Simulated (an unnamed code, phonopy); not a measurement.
## RbBr: free energy at 0 K against volume, fitted and tested on a withheld row

The database entry behind the starting cell differs from later determinations by our own check (about 0.5 % short), so it need not match the best structure at ambient conditions.

System: RbBr, 1 Rb and 1 Br in the cell, space group Fm-3m. From the study “Quasi-harmonic thermodynamics of RbBr (Fm-3m)”.

Method: DFT r2SCAN, scalar-relativistic, plane waves, PAW (unnamed code).

Results; the value marked ? is withheld:

| volume (Å³/atom) | free energy at 0 K (meV/atom) |
| --- | --- |
| 41.532 | 0.93 |
| 42.159 | 1.01 |
| 42.971 | 2.24 |
| 43.708 | 4.35 |
| 44.459 | ? |
| 45.222 | 11.21 |

Fit the rows given and predict the free energy at 0 K at volume = 44.459 Å³/atom.

**Law.** Energy against volume follows the Birch–Murnaghan form, which is a polynomial in the Eulerian strain: second order (which fixes B′ at 4), a parabola in t = (V/43.708)^(−2/3) − 1. In symbols, E = c0 + c1 t + c2 t², with free energy at 0 K in meV/atom.

**Fit.** Least squares on 5 rows gives c0 = 4.3352, c1 = -224.709 and c2 = 3641.99.

| volume (Å³/atom) | t | computed | fit | computed − fit |
| --- | --- | --- | --- | --- |
| 41.532 | 0.034631 | 0.93 | 0.921 | 0.009 |
| 42.159 | 0.024347 | 1.01 | 1.023 | -0.013 |
| 42.971 | 0.011402 | 2.24 | 2.247 | -0.007 |
| 43.708 | 0 | 4.35 | 4.335 | 0.015 |
| 45.222 | -0.022446 | 11.21 | 11.214 | -0.004 |

The slope vanishes at t = 0.03085, so the minimum lies at V = 43.708 × (1 + t)^(−3/2) = 41.76 Å³/atom. There B = V d²E/dV² = (4/9)(1 + t)² (d²E/dt²) / V = 13.2 GPa.

**Prediction.** At volume = 44.459 Å³/atom, t = -0.011293, so the law predicts 7.337 meV/atom. The computed value is 7.35 meV/atom, 0.013 above the prediction. The row lies between fitted rows, so this is an interpolation. The miss is about equal to the rms residual of the fit, 0.010.

Wall times in the study that this comes from, which may hold more runs than are used here (unnamed code, r2SCAN, RbBr, 2 atoms), all on 4 threads of Arm Neoverse N1, shared host:

| run | k-mesh | cutoff | q-mesh | wall time |
| --- | --- | --- | --- | --- |
| SCF | 4×4×4 | 500 eV | – | 1.5 s |
| cell relaxation | 6×6×6 | 500 eV | – | 7.4 s |
| cell relaxation | 8×8×8 | 500 eV | – | 7.8 s |
| DFPT phonons and thermal expansion | 8×8×8 | 580 eV | 2×2×2 | 45 min |

[Hosts, paths, dates, database ids (printed as entryN), source tags and the programs' standing remarks are cut or masked in the printed files.]

[A step with changed settings may run another functional than the one named; its input shows which.]
